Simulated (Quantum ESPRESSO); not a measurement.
# The (110) face of bcc Rb (4-atom slab): surface electronic structure

Aim: the bands that angle-resolved photoemission would see on the (110) face of bcc Rb (4-atom slab), and the vacuum level.

Calculated with Quantum ESPRESSO 7.5; DFT, PBEsol, plane waves, ultrasoft GBRV pseudopotentials, scalar-relativistic, in the first sound run; inputs show where later runs differ.

The database entry behind the starting cell lists a temperature near 78 K, so it need not match the best structure at ambient conditions.

## Step 1: The structure

Symmetry: Im-3m, No. 229, cubic system. The conventional cell has a = 5.605 Å, b = 5.605 Å, c = 5.605 Å, α = 90.00°, β = 90.00°, γ = 90.00°. Nearest to Rb lie 8 Rb at 4.85 Å.

Structure file:

```cif
data_structure
_symmetry_space_group_name_H-M 'Im-3m'
_symmetry_Int_Tables_number 229
_cell_length_a 5.6050
_cell_length_b 5.6050
_cell_length_c 5.6050
_cell_angle_alpha 90.000
_cell_angle_beta 90.000
_cell_angle_gamma 90.000
_cell_volume 176.09
loop_
_atom_site_label
_atom_site_type_symbol
_atom_site_symmetry_multiplicity
_atom_site_Wyckoff_symbol
_atom_site_fract_x
_atom_site_fract_y
_atom_site_fract_z
_atom_site_occupancy
Rb1 Rb 2 a 0.00000 0.00000 0.00000 1
```

## Step 2: The crystal that the slab is cut from: self-consistent run

The crystal itself, as given and without relaxation, is the reference for what the surface changes.

The input, scf.in:

```
&control
  calculation = 'scf'
  prefix = 'pes'
  outdir = './tmp'
  pseudo_dir = './pp'
  tprnfor = .true.
  tstress = .true.
/
&system
  ibrav = 0
  nat = 1
  ntyp = 1
  ecutwfc = 40.0
  ecutrho = 200.0
  occupations = 'smearing'
  nbnd = 17
  smearing = 'fd'
  degauss = 0.00367
/
&electrons
  conv_thr = 1e-09
  mixing_beta = 0.5
  electron_maxstep = 120
/
ATOMIC_SPECIES
Rb 85.4678 rb_pbesol_v1.uspp.F.UPF
CELL_PARAMETERS angstrom
 -2.802500000 2.802500000 2.802500000
 2.802500000 -2.802500000 2.802500000
 2.802500000 2.802500000 -2.802500000
ATOMIC_POSITIONS crystal
Rb 0.000000000 0.000000000 0.000000000
K_POINTS automatic
10 10 10 0 0 0
```

The run is started by

```sh
$ OMP_NUM_THREADS=1 mpirun -n 8 pw.x -nk 8 -in scf.in > scf.out
```

Log:

```text
Program PWSCF v.7.5 starts

     This program is part of the open-source Quantum ESPRESSO suite
     for quantum simulation of materials; please cite
         "P. Giannozzi et al., J. Phys.:Condens. Matter 21 395502 (2009);
         "P. Giannozzi et al., J. Phys.:Condens. Matter 29 465901 (2017);
         "P. Giannozzi et al., J. Chem. Phys. 152 154105 (2020);
          URL
     in publications or presentations arising from this work. More details at

     Parallel version (MPI & OpenMP), running on       8 processor cores
     Number of MPI processes:                 8
     Threads/MPI process:                     1

     MPI processes distributed on     1 nodes
     13948 MiB available memory on the printing compute node when the environment starts

     Current dimensions of program PWSCF are:
     Max number of different atomic species (ntypx) = 10
     Max number of k-points (npk) =  40000
     Max angular momentum in pseudopotentials (lmaxx) =  4
     Message from routine setup:
     using ibrav=0 with symmetry is DISCOURAGED, use correct ibrav instead

     K-points division:     npool     =       8
     Subspace diagonalization in iterative solution of the eigenvalue problem:
     a serial algorithm will be used

     G-vector sticks info
     --------------------
     sticks:   dense  smooth     PW     G-vecs:    dense   smooth      PW
     Sum        1259    1019    341                28483    20377    3997

     Using Slab Decomposition

     bravais-lattice index     =            0
     lattice parameter (alat)  =       9.1729  a.u.
     unit-cell volume          =     594.1464 (a.u.)^3
     number of atoms/cell      =            1
     number of atomic types    =            1
     number of electrons       =         9.00
     number of Kohn-Sham states=           17
     kinetic-energy cutoff     =      40.0000  Ry
     charge density cutoff     =     200.0000  Ry
     scf convergence threshold =      1.0E-09
     mixing beta               =       0.5000
     number of iterations used =            8  plain     mixing
     Exchange-correlation= SLA  PW   PSX  PSC
                           (   1   4  10   8   0   0   0)

     celldm(1)=   9.172867  celldm(2)=   0.000000  celldm(3)=   0.000000
     celldm(4)=   0.000000  celldm(5)=   0.000000  celldm(6)=   0.000000

     crystal axes: (cart. coord. in units of alat)
               a(1) = (  -0.577350   0.577350   0.577350 )
               a(2) = (   0.577350  -0.577350   0.577350 )
               a(3) = (   0.577350   0.577350  -0.577350 )

     reciprocal axes: (cart. coord. in units 2 pi/alat)
               b(1) = ( -0.000000  0.866025  0.866025 )
               b(2) = (  0.866025 -0.000000  0.866025 )
               b(3) = (  0.866025  0.866025  0.000000 )

     PseudoPot. # 1 for Rb read from file:
     ./pp/rb_pbesol_v1.uspp.F.UPF
     Pseudo is Ultrasoft + core correction, Zval =  9.0
     Generated by new atomic code, or converted to UPF format
     Using radial grid of  881 points,  6 beta functions with:
                l(1) =   0
                l(2) =   0
                l(3) =   1
                l(4) =   1
                l(5) =   2
                l(6) =   2
     Q(r) pseudized with  8 coefficients,  rinner =    1.900   1.900   1.900
                                                       1.900   1.900

     atomic species   valence    mass     pseudopotential
     Rb                9.00    85.46780     Rb( 1.00)

     48 Sym. Ops., with inversion, found

   Cartesian axes

     site n.     atom                  positions (alat units)
         1        Rb     tau(   1) = (   0.0000000   0.0000000   0.0000000  )

     number of k points=    47  Fermi-Dirac smearing, width (Ry)=  0.0037
                       cart. coord. in units 2pi/alat
        k(    1) = (   0.0000000   0.0000000   0.0000000), wk =   0.0020000
        k(    2) = (   0.0866025   0.0866025   0.0000000), wk =   0.0240000
        k(    3) = (   0.1732051   0.1732051   0.0000000), wk =   0.0240000
        k(    4) = (   0.2598076   0.2598076   0.0000000), wk =   0.0240000
        k(    5) = (   0.3464102   0.3464102   0.0000000), wk =   0.0240000
        k(    6) = (  -0.4330127  -0.4330127   0.0000000), wk =   0.0120000
        k(    7) = (   0.1732051   0.0866025   0.0866025), wk =   0.0480000
        k(    8) = (   0.2598076   0.1732051   0.0866025), wk =   0.0960000
        k(    9) = (   0.3464102   0.2598076   0.0866025), wk =   0.0960000
        k(   10) = (   0.4330127   0.3464102   0.0866025), wk =   0.0960000
        k(   11) = (   0.3464102   0.1732051   0.1732051), wk =   0.0480000
        k(   12) = (   0.4330127   0.2598076   0.1732051), wk =   0.0960000
        k(   13) = (   0.5196152   0.3464102   0.1732051), wk =   0.0480000
        k(   14) = (   0.5196152   0.2598076   0.2598076), wk =   0.0480000
        k(   15) = (   0.1732051   0.1732051   0.1732051), wk =   0.0160000
        k(   16) = (   0.2598076   0.2598076   0.1732051), wk =   0.0480000
[...]
k(   40) = (  -0.6928203  -0.1732051  -0.1732051), wk =   0.0160000
        k(   41) = (  -0.0000000  -0.0000000   0.5196152), wk =   0.0120000
        k(   42) = (   0.0000000  -0.0866025   0.6062178), wk =   0.0480000
        k(   43) = (  -0.8660254  -0.1732051  -0.1732051), wk =   0.0240000
        k(   44) = (  -0.7794229  -0.0866025  -0.1732051), wk =   0.0480000
        k(   45) = (   0.0000000   0.0000000   0.6928203), wk =   0.0120000
        k(   46) = (  -0.8660254  -0.0866025  -0.0866025), wk =   0.0240000
        k(   47) = (  -0.8660254  -0.8660254  -0.8660254), wk =   0.0020000

     Dense  grid:    28483 G-vectors     FFT dimensions: (  45,  45,  45)

     Smooth grid:    20377 G-vectors     FFT dimensions: (  40,  40,  40)

     Estimated max dynamical RAM per process >      35.59 MB

     Estimated total dynamical RAM >     236.03 MB

     Initial potential from superposition of free atoms

     starting charge       8.4942, renormalised to       9.0000

     negative rho (up, down):  7.249E-02 0.000E+00
     Starting wfcs are   10 randomized atomic wfcs +    7 random wfcs

     total cpu time spent up to now is        0.7 secs

     per-process dynamical memory:    24.9 Mb

     Self-consistent Calculation

     iteration #  1     ecut=    40.00 Ry     beta= 0.50
     Davidson diagonalization with overlap
     ethr =  1.00E-02,  avg # of iterations =  6.8

     negative rho (up, down):  6.790E-02 0.000E+00

     total cpu time spent up to now is        1.9 secs

     total energy              =     -53.10220820 Ry
[...]
iteration #  8     ecut=    40.00 Ry     beta= 0.50
     Davidson diagonalization with overlap
     ethr =  6.33E-11,  avg # of iterations =  3.3

     negative rho (up, down):  6.837E-02 0.000E+00

     total cpu time spent up to now is        7.0 secs

     End of self-consistent calculation

          k = 0.0000 0.0000 0.0000 (  2491 PWs)   bands (ev):

   -26.7761 -10.8176 -10.8176 -10.8176   0.0458   5.7784   5.7784   5.7784
     6.7476   6.7476   8.8435   8.8435   8.8435  11.6222  11.6222  11.6223
    12.8145

          k = 0.0866 0.0866 0.0000 (  2541 PWs)   bands (ev):

   -26.7757 -10.8282 -10.8211 -10.8176   0.1675   5.5833   5.6117   5.8912
     6.5215   6.7010   9.0559   9.1768   9.4613  10.8090  10.9414  11.4769
    13.0659

          k = 0.1732 0.1732 0.0000 (  2525 PWs)   bands (ev):

   -26.7744 -10.8557 -10.8301 -10.8176   0.5207   4.9329   5.2686   6.2243
     6.5025   6.6487   9.2856   9.4874  10.0111  10.3732  10.7491  11.0100
    13.2694

          k = 0.2598 0.2598 0.0000 (  2527 PWs)   bands (ev):

   -26.7729 -10.8891 -10.8412 -10.8177   1.0705   4.1646   4.9463   6.6044
     6.7083   6.7612   8.5816   8.6630  10.2429  11.0523  11.1152  11.7382
    12.7727

          k = 0.3464 0.3464 0.0000 (  2549 PWs)   bands (ev):

   -26.7717 -10.9156 -10.8502 -10.8177   1.7512   3.4169   4.7324   6.5120
     6.9341   7.4709   7.9344   8.2649   9.3227  11.6509  12.2001  12.2832
    12.6157

          k =-0.4330-0.4330 0.0000 (  2556 PWs)   bands (ev):

   -26.7712 -10.9257 -10.8536 -10.8177   2.2946   2.8679   4.6584   6.3977
     7.3067   7.3840   8.1517   8.2840   8.5594  11.3354  12.7418  12.9526
    13.2549

          k = 0.1732 0.0866 0.0866 (  2548 PWs)   bands (ev):

   -26.7748 -10.8472 -10.8249 -10.8202   0.4051   5.1970   5.3081   6.1035
     6.3354   6.8253   9.2700   9.5602  10.0867  10.0898  10.7283  11.0881
    13.5111

          k = 0.2598 0.1732 0.0866 (  2537 PWs)   bands (ev):

   -26.7734 -10.8758 -10.8357 -10.8212   0.8584   4.5314   4.9493   6.3522
     6.4867   6.9866   8.6580   9.3517  10.0491  10.2782  11.2530  11.7273
    13.3471

          k = 0.3464 0.2598 0.0866 (  2544 PWs)   bands (ev):

[...]
12.7814

          k = 0.4330 0.3464 0.0866 (  2540 PWs)   bands (ev):

[...]
13.5680

          k = 0.3464 0.1732 0.1732 (  2532 PWs)   bands (ev):

[...]
13.2854

          k = 0.4330 0.2598 0.1732 (  2544 PWs)   bands (ev):

[...]
13.5509

          k = 0.5196 0.3464 0.1732 (  2552 PWs)   bands (ev):

[...]
13.8410

          k = 0.5196 0.2598 0.2598 (  2537 PWs)   bands (ev):

[...]
13.7229

          k = 0.1732 0.1732 0.1732 (  2532 PWs)   bands (ev):

[...]
13.5782

          k = 0.2598 0.2598 0.1732 (  2536 PWs)   bands (ev):

[...]
12.8719

          k = 0.3464 0.3464 0.1732 (  2524 PWs)   bands (ev):

[...]
k = 0.4330 0.4330 0.1732 (  2532 PWs)   bands (ev):

[...]
k = 0.0000 0.0000 0.1732 (  2551 PWs)   bands (ev):

[...]
k = 0.3464 0.2598 0.2598 (  2524 PWs)   bands (ev):

[...]
k = 0.4330 0.3464 0.2598 (  2530 PWs)   bands (ev):

[...]
k = 0.0000-0.0866 0.2598 (  2540 PWs)   bands (ev):

[...]
k = 0.5196 0.3464 0.3464 (  2538 PWs)   bands (ev):

[...]
k =-0.0000-0.1732 0.3464 (  2545 PWs)   bands (ev):

[...]
k = 0.0866-0.0866 0.3464 (  2545 PWs)   bands (ev):

[...]
k = 0.0000-0.2598 0.4330 (  2541 PWs)   bands (ev):

[...]
k = 0.0866-0.1732 0.4330 (  2535 PWs)   bands (ev):

[...]
k =-0.8660-0.3464-0.3464 (  2540 PWs)   bands (ev):

[...]
k =-0.7794-0.2598-0.3464 (  2544 PWs)   bands (ev):

[...]
k =-0.6928-0.1732-0.3464 (  2541 PWs)   bands (ev):

[...]
k =-0.6928-0.2598-0.2598 (  2532 PWs)   bands (ev):

[...]
k = 0.3464 0.3464 0.3464 (  2511 PWs)   bands (ev):

[...]
k = 0.4330 0.4330 0.3464 (  2536 PWs)   bands (ev):

[...]
k = 0.0000 0.0000 0.3464 (  2551 PWs)   bands (ev):

[...]
k =-0.0000-0.0866 0.4330 (  2536 PWs)   bands (ev):

[...]
k = 0.0000-0.1732 0.5196 (  2543 PWs)   bands (ev):

[...]
k = 0.0866-0.0866 0.5196 (  2548 PWs)   bands (ev):

[...]
k =-0.8660-0.2598-0.2598 (  2550 PWs)   bands (ev):

[...]
k =-0.7794-0.1732-0.2598 (  2540 PWs)   bands (ev):

[...]
k =-0.6928-0.1732-0.1732 (  2547 PWs)   bands (ev):

[...]
13.9405

          k =-0.0000-0.0000 0.5196 (  2535 PWs)   bands (ev):

[...]
12.7804

          k = 0.0000-0.0866 0.6062 (  2541 PWs)   bands (ev):

[...]
13.4771

          k =-0.8660-0.1732-0.1732 (  2554 PWs)   bands (ev):

[...]
13.4134

          k =-0.7794-0.0866-0.1732 (  2550 PWs)   bands (ev):

   -26.7683 -10.8997 -10.8897 -10.8721   3.0470   3.3931   4.4928   5.4917
     5.7607   7.6114   8.1126   8.5675   8.8605  11.6751  11.9008  13.1868
    13.4217

          k = 0.0000 0.0000 0.6928 (  2534 PWs)   bands (ev):

   -26.7680 -10.8936 -10.8871 -10.8871   2.9678   3.4869   5.1934   5.2684
     5.2684   7.7771   7.9622   8.5524   8.5524  11.7373  12.1729  13.0536
    14.4119

          k =-0.8660-0.0866-0.0866 (  2522 PWs)   bands (ev):

   -26.7677 -10.8978 -10.8909 -10.8876   3.2396   3.3262   4.9650   5.3143
     5.5840   7.4940   8.1245   8.1887   8.4193  12.0634  12.1611  12.8163
    14.2869

          k =-0.8660-0.8660-0.8660 (  2550 PWs)   bands (ev):

   -26.7673 -10.8948 -10.8948 -10.8948   3.3095   3.3095   5.3874   5.3874
     5.3874   7.0432   8.1542   8.1542   8.1542  12.3297  12.3297  12.5434
    15.1213

     the Fermi energy is     2.0657 ev

!    total energy              =     -53.12081031 Ry
     estimated scf accuracy    <          6.5E-12 Ry
     smearing contrib. (-TS)   =      -0.00068621 Ry
     internal energy E=F+TS    =     -53.12012411 Ry

     The total energy is F=E-TS. E is the sum of the following terms:
     one-electron contribution =     -26.33712989 Ry
     hartree contribution      =      13.94094925 Ry
     xc contribution           =     -12.89347916 Ry
     ewald contribution        =     -27.83046430 Ry

     convergence has been achieved in   8 iterations

     negative rho (up, down):  6.837E-02 0.000E+00

     Forces acting on atoms (cartesian axes, Ry/au):

     atom    1 type  1   force =     0.00000000    0.00000000    0.00000000

     Total force =     0.000000     Total SCF correction =     0.000000

     Computing stress (Cartesian axis) and pressure

     negative rho (up, down):  6.837E-02 0.000E+00
          total   stress  (Ry/bohr**3)                   (kbar)     P=       -0.50
  -0.00000341   0.00000000   0.00000000           -0.50        0.00        0.00
   0.00000000  -0.00000341   0.00000000            0.00       -0.50        0.00
   0.00000000   0.00000000  -0.00000341            0.00        0.00       -0.50

     XML data file, charge density, pseudopotentials, collected wavefunctions

     Called by init_run:

     Called by electrons:

     Called by c_bands:

     Called by *egterg:

     Called by h_psi:
                                        0.00s GPU  (     211 calls)

     General routines

     Parallel routines

=------------------------------------------------------------------------------=
   JOB DONE.
=------------------------------------------------------------------------------=
```

It took 8 s on 8 MPI ranks of Arm Neoverse N1, shared host; 63 s of CPU time.

This step gave:

| Item | Value |
| --- | --- |
| free energy | -722.7454 eV |
| Fermi energy | 2.066 eV |
| pressure | -0.05 GPa |

The run ends at a pressure of -0.05 GPa.

(Continued in part 2 of 9.)

[Logs are printed without paths, hosts, clocks, repeated set-up lines and the standing remarks that a program may print on its own settings, such as how far it seeks lower states.]

[Hosts, paths, dates, database ids (printed as entryN), source tags and the programs' standing remarks are cut or masked in the printed files.]

[Maps of the electrostatic potential energy from the unnamed code leave out the sawtooth potential of an applied field or a dipole correction, so their vacuum need not be flat; work functions include it.]
